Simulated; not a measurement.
# Deformation potentials of WSe2 (P6_3/mmc) by GW, part 4 of 4

Does the cheap functional get the change of gap under strain right for WSe2 (P6_3/mmc)?

A semilocal functional, HSE06 and G0W0, plane waves, PAW. Known limits of the many-body steps: not at the basis limit; no spin-orbit coupling; coarse k mesh.

So far. Step 16 (Uniaxial along z -2.0 %: G0W0): The gap on the mesh goes from 0.87 eV to 1.15 eV, a correction of +0.28 eV. Between the two edge states, bare exchange in place of the xc potential would open the gap by 4.28 eV, and correlation takes back 3.99 eV. Step 17 (Uniaxial along z -2.0 %: HSE06): The gap stands +0.45 eV against PBE.

The database entry behind the starting cell differs from later determinations by our own check (a about 0.2 % long), so it need not match the best structure at ambient conditions.

### Step 19. Biaxial in xy -1.0 %: PBE

Level of this step: DFT, PBE, plane waves, PAW; PAW set soft_1.

Input file input.yaml:

```yaml
crystal:
  lattice:
    - [3.2571, 0.0, 0.0]
    - [-1.62855, 2.8207313427, 0.0]
    - [0.0, 0.0, 12.97]
  atoms:
    - { symbol: W, position: [0.3333333333, 0.6666666667, 0.25] }
    - { symbol: W, position: [0.6666666667, 0.3333333333, 0.75] }
    - { symbol: Se, position: [0.3333333333, 0.6666666667, 0.6193784635] }
    - { symbol: Se, position: [0.6666666667, 0.3333333333, 0.1193784635] }
    - { symbol: Se, position: [0.3333333333, 0.6666666667, 0.8806215365] }
    - { symbol: Se, position: [0.6666666667, 0.3333333333, 0.3806215365] }
kpoints:
  mp_grid: { grid: [12, 12, 2] }
  band_path:
    path:
      - [0.0, 0.0, 0.0]
      - [0.5, 0.0, 0.0]
      - [0.33333333, 0.33333333, 0.0]
      - [0.0, 0.0, 0.5]
      - [0.5, 0.0, 0.5]
      - [0.33333333, 0.33333333, 0.5]
      - [0.1666666667, 0.1666666667, 0.0]
    npoints: 1
hamiltonian:
  xc: pbe
  pseudopotentials: { kind: paw, paw: { folder: soft_1 } }
scf:
  occupations: { method: fermi_dirac, width: 0.02 }
  n_extra_bands: 6
output:
  eigenvalues: true
  forces: true
  stress: true
  write_density: true
  write_potential: true
  elf: true
  volumetric_format: npy
```

The run is started by

```bash
$ dft run input.yaml --threads 3 --pin off --max-ram 92160MiB --backend cuda --events-out ev --progress --plain --runs-dir out --devices 1 --max-vram 13GiB
```

Numbers of over 12 decimals in the logs are rounded to 6 here.

The program printed:

```text
[...]
GPUs: using 1 of 1 available (devices: 1).
[...]
GPU FFT provider: cuFFT
GPU libraries: cuBLAS 13.8.2, cuFFT 12.4.0, cuSOLVER 12.3.4
Crystal: 6 atoms, lattice volume = 119.161 Å³
Basis set: ecut = 420 eV, 2371 PW (Γ), exchange–correlation on 48×48×180 points (8 copies of the dense FFT grid, shifted against one another)
[...]
k-point 0: bands = [... 42 lower, 11.5564, 11.6523, 11.7793, 12.8426, 15.6463, 15.6463, 15.6918, 15.6918, ... 2 higher]
  k-point 1: bands = [... 42 lower, 11.5270, 11.5270, 12.6136, 12.6136, 15.6471, 15.6471, 15.6471, 15.6471, ... 2 higher]
  k-point 2: bands = [... 42 lower, 11.4621, 11.6890, 12.0284, 12.6831, 15.3566, 15.4482, 15.4868, 15.4950, ... 2 higher]
  k-point 37: bands = [... 42 lower, 10.0975, 10.0975, 12.5908, 12.5908, 14.4200, 14.4200, 15.2526, 15.2526, ... 2 higher]
[key lines of the parts left out:]
SCF converged after 9 iterations
Free energy (F): -42651.384252 eV
Fermi energy:    13.308537 eV
P = ⅓ Tr σ = 4.7187 GPa (47.187 kbar)
```

It took 9.8 s on 1 × NVIDIA H100 80GB HBM3 (shared by 6 runs) with 3 threads of AMD EPYC 7R13 (Zen 3), shared host; peak memory 1 GiB; 5.5 s of CPU time.

This step gave:

| Property | Result |
| --- | --- |
| pressure | 4.719 GPa |
| gap | 0.9673 eV |
| valence top at | Γ |
| conduction bottom at | k = (0.167, 0.167, 0.000) |
| least direct gap | 1.669 eV |

The gap is indirect, with the least direct gap 0.70 eV higher. The pressure of 5 GPa says that this functional would expand the cell; it is kept.

### Step 20. Biaxial in xy -1.0 %: G0W0

This step: G0W0 on PBE, plane waves, PAW; PAW set soft_1.

input.yaml, the sections that differ from step 19:

```yaml
kpoints:
  mp_grid: { grid: [6, 6, 2] }
scf:
  occupations: { method: fixed }
gw:
  n_empty_bands: 457
  ecut_chi: 140
  qp_bands: [v2, c2]
  qp_kpoints: band_edges
  screening: { model: contour_deformation }
# crystal, hamiltonian: as in step 19
# output: removed
```

The program printed:

```text
GPUs: using 1 of 1 available (devices: 1).
[...]
GPU FFT provider: cuFFT
GPU libraries: cuBLAS 13.8.2, cuFFT 12.4.0, cuSOLVER 12.3.4
Crystal: 6 atoms, lattice volume = 119.161 Å³
Basis set: ecut = 420 eV, 2371 PW (Γ)
Bands: 56, of which v1, the nominal top of the filled ones, is band 46 counted from 1 (45 counted from 0)
Symmetry: 24 space group operations
[...]
k-points: 14 of 72
[...]
1    48     15.6473   -13.8988    -4.1579   -18.2083  0.7552    15.7994    15.7990  root
[...]
13    45     12.5926   -18.3185     0.4367   -17.6180  0.7549    12.3281    12.3288  root
    13    46     12.5926   -18.3185     0.4367   -17.6180  0.7549    12.3281    12.3288  root
    13    47     14.4204   -15.6100    -4.0241   -19.8125  0.7474    14.5993    14.5989  root
    13    48     14.4204   -15.6100    -4.0241   -19.8125  0.7474    14.5993    14.5989  root
[key lines of the parts left out:]
SCF converged after 9 iterations
Free energy (F): -42651.381386 eV
Fermi energy:    12.842289 eV
```

Wall time 42 s (1 × NVIDIA H100 80GB HBM3 (shared by 6 runs) with 3 threads); peak memory 1.9 GiB.

Numbers from this step:

| Item | Value |
| --- | --- |
| bands summed | 503 |
| RPA ε∞ on this mesh (eigenvalues) | 7.565, 15.12, 15.12 |
| plane waves in the screening matrix | 439 |
| G0W0 gap on the mesh | 1.267 eV |
| k of the valence top | 0, 0, 0 |
| k of the conduction bottom | 0.1667, 0.1667, 0 |
| starting gap on the mesh | 0.9685 eV |
| least direct G0W0 gap on the computed points | 2.094 eV |

The gap on the mesh goes from 0.97 eV to 1.27 eV, a correction of +0.30 eV. Between the two edge states, bare exchange in place of the xc potential would open the gap by 4.35 eV, and correlation takes back 4.05 eV.

### Step 21. Biaxial in xy -1.0 %: HSE06

This step: DFT, HSE06, plane waves, PAW; PAW set soft_1.

Edit input.yaml of step 20 so:

```diff
@@ -14,4 +14,14 @@
   mp_grid: { grid: [6, 6, 2] }
+  band_path:
+    path:
+      - [0.0, 0.0, 0.0]
+      - [0.5, 0.0, 0.0]
+      - [0.33333333, 0.33333333, 0.0]
+      - [0.0, 0.0, 0.5]
+      - [0.5, 0.0, 0.5]
+      - [0.33333333, 0.33333333, 0.5]
+      - [0.1666666667, 0.1666666667, 0.0]
+    npoints: 1
 hamiltonian:
-  xc: pbe
+  xc: hse06
   pseudopotentials: { kind: paw, paw: { folder: soft_1 } }
@@ -19,7 +29,8 @@
   occupations: { method: fixed }
-gw:
-  n_empty_bands: 457
-  ecut_chi: 140
-  qp_bands: [v2, c2]
-  qp_kpoints: band_edges
-  screening: { model: contour_deformation }
+  n_extra_bands: 6
+output:
+  eigenvalues: true
+  write_density: true
+  write_potential: true
+  elf: true
+  volumetric_format: npy
```

The program printed:

```text
[...]
GPUs: using 1 of 1 available (devices: 1).
[...]
GPU FFT provider: cuFFT
GPU libraries: cuBLAS 13.8.2, cuFFT 12.4.0, cuSOLVER 12.3.4
Crystal: 6 atoms, lattice volume = 119.161 Å³
Basis set: ecut = 420 eV, 2371 PW (Γ)
Bands: 52, of which v1, the nominal top of the filled ones, is band 46 counted from 1 (45 counted from 0)
Symmetry: 24 space group operations
[...]
k-points: 14 of 72
[...]
Fermi energy:    12.516416 eV
[...]
--- Band table (eV; the first three rows and the last of 14) ---
  k-point 0: bands = [... 42 lower, 11.0611, 11.1935, 11.2129, 12.5164, 15.9643, 15.9643, 15.9862, 15.9862, ... 2 higher]
  k-point 1: bands = [... 42 lower, 11.0270, 11.0270, 12.2367, 12.2367, 15.9591, 15.9591, 15.9591, 15.9591, ... 2 higher]
  k-point 2: bands = [... 42 lower, 10.5126, 11.2483, 11.2794, 11.7970, 14.7764, 15.4528, 15.4671, 15.4889, ... 2 higher]
  k-point 13: bands = [... 42 lower, 9.3751, 9.3751, 12.2451, 12.2451, 14.5679, 14.5679, 15.5513, 15.5513, ... 2 higher]
[key lines of the parts left out:]
Free energy (F): -42659.236776 eV
```

Elapsed: 37 s, on 1 × NVIDIA H100 80GB HBM3 (shared by 6 runs) with 3 threads; peak memory 1.5 GiB.

Numbers from this step:

* gap: 1.437 eV
* valence top at: Γ
* conduction bottom at: k = (0.167, 0.167, 0.000)
* least direct gap: 2.153 eV

The gap stands +0.47 eV against PBE.

### Step 22. Uniaxial along x +1.0 %: relaxing the ions

This step: DFT, PBE, plane waves, PAW; PAW set soft_1.

The cell differs from the one that the last finished run ended in (a 3.257 → 3.323 Å, b 3.257 → 3.298 Å, γ 120.0 → 120.2°).

Input file input.yaml:

```yaml
crystal:
  lattice:
    - [3.3229, 0.0, 0.0]
    - [-1.66145, 2.8492235785, 0.0]
    - [0.0, 0.0, 12.97]
  atoms:
    - { symbol: W, position: [0.3333333333, 0.6666666667, 0.25] }
    - { symbol: W, position: [0.6666666667, 0.3333333333, 0.75] }
    - { symbol: Se, position: [0.3333333333, 0.6666666667, 0.6202896908] }
    - { symbol: Se, position: [0.6666666667, 0.3333333333, 0.1202896908] }
    - { symbol: Se, position: [0.3333333333, 0.6666666667, 0.8797103092] }
    - { symbol: Se, position: [0.6666666667, 0.3333333333, 0.3797103092] }
kpoints:
  mp_grid: { grid: [9, 9, 2] }
hamiltonian:
  xc: pbe
  pseudopotentials: { kind: paw, paw: { folder: soft_1 } }
scf:
  occupations: { method: fermi_dirac, width: 0.02 }
relax:
  f_tol: 0.01
output:
  write_density: true
  write_potential: true
  elf: true
  volumetric_format: npy
```

The program printed:

```text
GPUs: using 1 of 1 available (devices: 1).
[...]
GPU FFT provider: cuFFT
GPU libraries: cuBLAS 13.8.2, cuFFT 12.4.0, cuSOLVER 12.3.4
Crystal: 6 atoms, lattice volume = 122.796 Å³
Basis set: ecut = 420 eV, 2447 PW (Γ), exchange–correlation on 48×48×180 points (8 copies of the dense FFT grid, shifted against one another)
Bands: 56, of which v1, the nominal top of the filled ones, is band 46 counted from 1 (45 counted from 0)
[...]
--- Relaxed structure (3 steps of the walk, 2 accepted, 0 SCFs on fresh bases) ---
  F+E_penalty+E_count = -42651.46004128 eV   max|allowed force component| = 2.409e-3 eV/Å
  atoms:
    - { symbol: W, position: [0.333701, 0.667401, 0.25] }
    - { symbol: W, position: [0.666299, 0.332599, 0.75] }
    - { symbol: Se, position: [0.332292, 0.664584, 0.620743] }
    - { symbol: Se, position: [0.667708, 0.335416, 0.120743] }
    - { symbol: Se, position: [0.332292, 0.664584, 0.879257] }
    - { symbol: Se, position: [0.667708, 0.335416, 0.379257] }
[key lines of the parts left out:]
SCF converged after 6 iterations
Free energy (F): -42651.460041 eV
Fermi energy:    12.921061 eV
```

Run time: 20 s. Hardware: 1 × NVIDIA H100 80GB HBM3 (shared by 6 runs) with 3 threads; peak memory 1.1 GiB.

Step by step:

| step | energy less that of the first step (eV) | largest force component (eV/Å) |
| --- | --- | --- |
| 1 | 0.0000 | 0.1016 |
| 2 | 0.0013 | 0.1519 |
| 3 | -0.0015 | 0.0024 |

Relaxation step 2 was tried and not accepted.

Forces are held to the 8 operations that the run works with; a distortion that breaks them can't arise in this run.

The relaxed structure:

```xyz
6
Lattice="3.3229 0.0000 0.0000 -1.6615 2.8492 0.0000 0.0000 0.0000 12.9700" Properties=species:S:1:pos:R:3 pbc="T T T"
W     0.0000    1.9016    3.2425
W     1.6614    0.9476    9.7275
Se    0.0000    1.8935    8.0510
Se    1.6614    0.9557    1.5660
Se    0.0000    1.8935   11.4040
Se    1.6614    0.9557    4.9190
```

### Step 23. Uniaxial along x +1.0 %: PBE

Input file input.yaml:

```yaml
crystal:
  lattice:
    - [3.3229, 0.0, 0.0]
    - [-1.66145, 2.8492235785, 0.0]
    - [0.0, 0.0, 12.97]
  atoms:
    - { symbol: W, position: [0.3337007164, 0.6674014328, 0.25] }
    - { symbol: W, position: [0.6662992836, 0.3325985672, 0.75] }
    - { symbol: Se, position: [0.332291768, 0.6645835359, 0.6207427668] }
    - { symbol: Se, position: [0.667708232, 0.3354164641, 0.1207427668] }
    - { symbol: Se, position: [0.332291768, 0.6645835359, 0.8792572332] }
    - { symbol: Se, position: [0.667708232, 0.3354164641, 0.3792572332] }
kpoints:
  mp_grid: { grid: [12, 12, 2] }
  band_path:
    path:
      - [0.0, 0.0, 0.0]
      - [0.5, 0.0, 0.0]
      - [0.33333333, 0.33333333, 0.0]
      - [0.0, 0.0, 0.5]
      - [0.5, 0.0, 0.5]
      - [0.33333333, 0.33333333, 0.5]
      - [0.1666666667, 0.1666666667, 0.0]
    npoints: 1
hamiltonian:
  xc: pbe
  pseudopotentials: { kind: paw, paw: { folder: soft_1 } }
scf:
  occupations: { method: fermi_dirac, width: 0.02 }
  n_extra_bands: 6
output:
  eigenvalues: true
  forces: true
  stress: true
  write_density: true
  write_potential: true
  elf: true
  volumetric_format: npy
```

The program printed:

```text
[...]
GPUs: using 1 of 1 available (devices: 1).
[...]
GPU FFT provider: cuFFT
GPU libraries: cuBLAS 13.8.2, cuFFT 12.4.0, cuSOLVER 12.3.4
Crystal: 6 atoms, lattice volume = 122.796 Å³
Basis set: ecut = 420 eV, 2447 PW (Γ), exchange–correlation on 48×48×180 points (8 copies of the dense FFT grid, shifted against one another)
[...]
k-point 0: bands = [... 42 lower, 10.9355, 11.3460, 11.3782, 12.4169, 14.9681, 15.0217, 15.0243, 15.0261, ... 2 higher]
  k-point 1: bands = [... 42 lower, 10.9087, 10.9087, 12.2110, 12.2110, 14.9700, 14.9700, 15.0310, 15.0310, ... 2 higher]
  k-point 2: bands = [... 42 lower, 10.8733, 11.3706, 11.5576, 12.2494, 14.8135, 14.8179, 14.8692, 14.8777, ... 2 higher]
  k-point 85: bands = [... 42 lower, 10.1045, 10.1045, 11.6130, 11.6130, 14.0938, 14.0938, 14.7140, 14.7140, ... 2 higher]
[key lines of the parts left out:]
SCF converged after 9 iterations
Free energy (F): -42651.460343 eV
Fermi energy:    12.881530 eV
P = ⅓ Tr σ = 2.0754 GPa (20.754 kbar)
```

Elapsed: 16 s, on 1 × NVIDIA H100 80GB HBM3 (shared by 6 runs) with 3 threads; peak memory 1.1 GiB; 35 s of CPU time.

Numbers from this step:

```
pressure             : 2.075 GPa
gap                  : 0.9630 eV
valence top at       : Γ
conduction bottom at : k = (0.167, 0.167, 0.000)
least direct gap     : 1.483 eV
```

The gap is indirect, with the least direct gap 0.52 eV higher.

### Step 24. Uniaxial along x +1.0 %: G0W0

This step: G0W0 on PBE, plane waves, PAW; PAW set soft_1.

input.yaml, the sections that differ from step 23:

```yaml
kpoints:
  mp_grid: { grid: [6, 6, 2] }
scf:
  occupations: { method: fixed }
gw:
  n_empty_bands: 457
  ecut_chi: 140
  qp_bands: [v2, c2]
  qp_kpoints: band_edges
  screening: { model: contour_deformation }
# crystal, hamiltonian: as in step 23
# output: removed
```

The program printed:

```text
GPUs: using 1 of 1 available (devices: 1).
[...]
GPU FFT provider: cuFFT
GPU libraries: cuBLAS 13.8.2, cuFFT 12.4.0, cuSOLVER 12.3.4
Crystal: 6 atoms, lattice volume = 122.796 Å³
Basis set: ecut = 420 eV, 2447 PW (Γ)
Bands: 56, of which v1, the nominal top of the filled ones, is band 46 counted from 1 (45 counted from 0)
Symmetry: 8 space group operations
[...]
k-points: 26 of 72
[...]
1    48     14.9702   -13.8281    -4.1281   -18.1134  0.7530    15.1278    15.1273  root
[...]
21    45     11.3279   -19.3773     1.0890   -18.0206  0.7410    11.0588    11.0602  root
    21    46     11.3279   -19.3773     1.0890   -18.0206  0.7410    11.0588    11.0602  root
    21    47     13.7790   -13.6502    -3.8485   -17.6115  0.7580    13.8919    13.8917  root
    21    48     13.7790   -13.6502    -3.8485   -17.6115  0.7580    13.8919    13.8917  root
[key lines of the parts left out:]
SCF converged after 9 iterations
Free energy (F): -42651.457440 eV
Fermi energy:    12.416274 eV
```

Elapsed: 62 s, on 1 × NVIDIA H100 80GB HBM3 (shared by 6 runs) with 3 threads; peak memory 2.5 GiB; 1.8 min of CPU time.

This step gave:

| Item | Value |
| --- | --- |
| bands summed | 503 |
| RPA ε∞ on this mesh (eigenvalues) | 7.140, 15.44, 15.47 |
| plane waves in the screening matrix | 463 |
| G0W0 gap on the mesh | 1.255 eV |
| k of the valence top | 0, 0, 0 |
| k of the conduction bottom | 0.1667, 0.1667, 0 |
| starting gap on the mesh | 0.9645 eV |
| least direct G0W0 gap on the computed points | 1.894 eV |

The gap on the mesh goes from 0.96 eV to 1.26 eV, a correction of +0.29 eV. Between the two edge states, bare exchange in place of the xc potential would open the gap by 4.33 eV, and correlation takes back 4.04 eV.

### Step 25. Uniaxial along x +1.0 %: HSE06

This step: DFT, HSE06, plane waves, PAW; PAW set soft_1.

Edit input.yaml of step 24 so:

```diff
@@ -14,4 +14,14 @@
   mp_grid: { grid: [6, 6, 2] }
+  band_path:
+    path:
+      - [0.0, 0.0, 0.0]
+      - [0.5, 0.0, 0.0]
+      - [0.33333333, 0.33333333, 0.0]
+      - [0.0, 0.0, 0.5]
+      - [0.5, 0.0, 0.5]
+      - [0.33333333, 0.33333333, 0.5]
+      - [0.1666666667, 0.1666666667, 0.0]
+    npoints: 1
 hamiltonian:
-  xc: pbe
+  xc: hse06
   pseudopotentials: { kind: paw, paw: { folder: soft_1 } }
@@ -19,7 +29,4 @@
   occupations: { method: fixed }
-gw:
-  n_empty_bands: 457
-  ecut_chi: 140
-  qp_bands: [v2, c2]
-  qp_kpoints: band_edges
-  screening: { model: contour_deformation }
+  n_extra_bands: 6
+output:
+  eigenvalues: true
```

The program printed:

```text
[...]
GPUs: using 1 of 1 available (devices: 1).
[...]
GPU FFT provider: cuFFT
GPU libraries: cuBLAS 13.8.2, cuFFT 12.4.0, cuSOLVER 12.3.4
Crystal: 6 atoms, lattice volume = 122.796 Å³
Basis set: ecut = 420 eV, 2447 PW (Γ)
Bands: 52, of which v1, the nominal top of the filled ones, is band 46 counted from 1 (45 counted from 0)
Symmetry: 8 space group operations
[...]
k-points: 26 of 72
[...]
Fermi energy:    12.097353 eV
[...]
--- Band table (eV; the first three rows and the last of 26) ---
  k-point 0: bands = [... 42 lower, 10.4255, 10.8212, 10.9052, 12.0974, 15.2760, 15.3085, 15.3322, 15.3370, ... 2 higher]
  k-point 1: bands = [... 42 lower, 10.3947, 10.3947, 11.8444, 11.8444, 15.2721, 15.2721, 15.3403, 15.3403, ... 2 higher]
  k-point 2: bands = [... 42 lower, 9.9957, 10.8300, 10.9083, 11.3663, 14.3056, 14.7985, 14.8524, 15.0053, ... 2 higher]
  k-point 25: bands = [... 42 lower, 9.3651, 9.3651, 11.1624, 11.1624, 14.4185, 14.4185, 15.0632, 15.0632, ... 2 higher]
[key lines of the parts left out:]
Free energy (F): -42659.258863 eV
```

The job ended after 40 s (1 × NVIDIA H100 80GB HBM3 (shared by 6 runs) with 3 threads; peak memory 1.7 GiB; 56 s of CPU time).

Numbers from this step:

```
gap                  : 1.432 eV
valence top at       : Γ
conduction bottom at : k = (0.167, 0.167, 0.000)
least direct gap     : 1.933 eV
```

The gap stands +0.47 eV against PBE.

### Step 26. Gaps under strain

Gaps in eV; G0W0 is the start's gap plus the shift on one mesh and one count of bands for all cells.

| strain | PBE | G0W0@PBE | HSE06 | change, PBE | change, G0W0@PBE | change, HSE06 |
| --- | --- | --- | --- | --- | --- | --- |
| unstrained | 0.96 | 1.26 | 1.43 | - | - | - |
| hydrostatic -4.0 % | 0.72 | 1.00 | 1.15 | −0.240 | −0.261 | −0.286 |
| hydrostatic -0.5 % | 0.94 | 1.23 | 1.41 | −0.024 | −0.025 | −0.028 |
| uniaxial along z -2.0 % | 0.87 | 1.15 | 1.32 | −0.097 | −0.110 | −0.114 |
| biaxial in xy -1.0 % | 0.97 | 1.27 | 1.44 | +0.002 | +0.007 | +0.002 |
| uniaxial along x +1.0 % | 0.96 | 1.26 | 1.43 | −0.002 | −0.004 | −0.002 |

### Step 27. Outcome

```json
{"unstrained": "PBE 0.96, G0W0@PBE 1.26, HSE06 1.43 eV", "hydrostatic -4.0 %": "PBE 0.72, G0W0@PBE 1.00, HSE06 1.15 eV", "hydrostatic -0.5 %": "PBE 0.94, G0W0@PBE 1.23, HSE06 1.41 eV", "uniaxial along z -2.0 %": "PBE 0.87, G0W0@PBE 1.15, HSE06 1.32 eV", "biaxial in xy -1.0 %": "PBE 0.97, G0W0@PBE 1.27, HSE06 1.44 eV", "uniaxial along x +1.0 %": "PBE 0.96, G0W0@PBE 1.26, HSE06 1.43 eV"}
```

In words: Hydrostatic -4.0 %: the G0W0@PBE gap changes by −0.26 eV. Hydrostatic -0.5 %: the G0W0@PBE gap changes by under 0.03 eV, which these settings can't resolve. Uniaxial along z -2.0 %: the G0W0@PBE gap changes by −0.11 eV. Biaxial in xy -1.0 %: the G0W0@PBE gap changes by under 0.03 eV, which these settings can't resolve. The slope for hydrostatic strain is +0.065 eV for each per cent, between hydrostatic -4.0 % and unstrained. The slope for uniaxial z strain is +0.055 eV for each per cent, between uniaxial along z -2.0 % and unstrained. PBE misses the unstrained G0W0@PBE gap by −0.29 eV but its changes by 0.021 eV at most. HSE06 misses the unstrained G0W0@PBE gap by +0.17 eV but its changes by 0.025 eV at most. Levels are read on the mesh, at the zone's corners and at the band edges found on the unstrained path, so a valley that moves off them is missed. The count of screening plane waves jumps between cells, which leaves noise of a few hundredths of an eV in G0W0. The 6×6×2 mesh is coarse for this cell (its supercell is 20 Å along the shortest edge). The RPA ε∞ on it, from the PBE start, is 7.27 and 15.31; such meshes misread the long-range screening, most where the gap is narrow. The many-body steps are scalar-relativistic: spin-orbit coupling is not in them.

[Paths, hosts, dates, memory and timing lines, banners, echoed tables and standing remarks are left out of the program output.]

[Logs are printed without paths, hosts, clocks, repeated set-up lines and the standing remarks that a program may print on its own settings, such as how far it seeks lower states.]

[Runs of the session that timed out or met a known fault of the program may be left out.]

[Cells called generated may have been cut or substituted from an entry of the Crystallography Open Database or the Materials Project.]

[Hosts, paths, dates, database ids (printed as entryN), source tags and the programs' standing remarks are cut or masked in the printed files.]
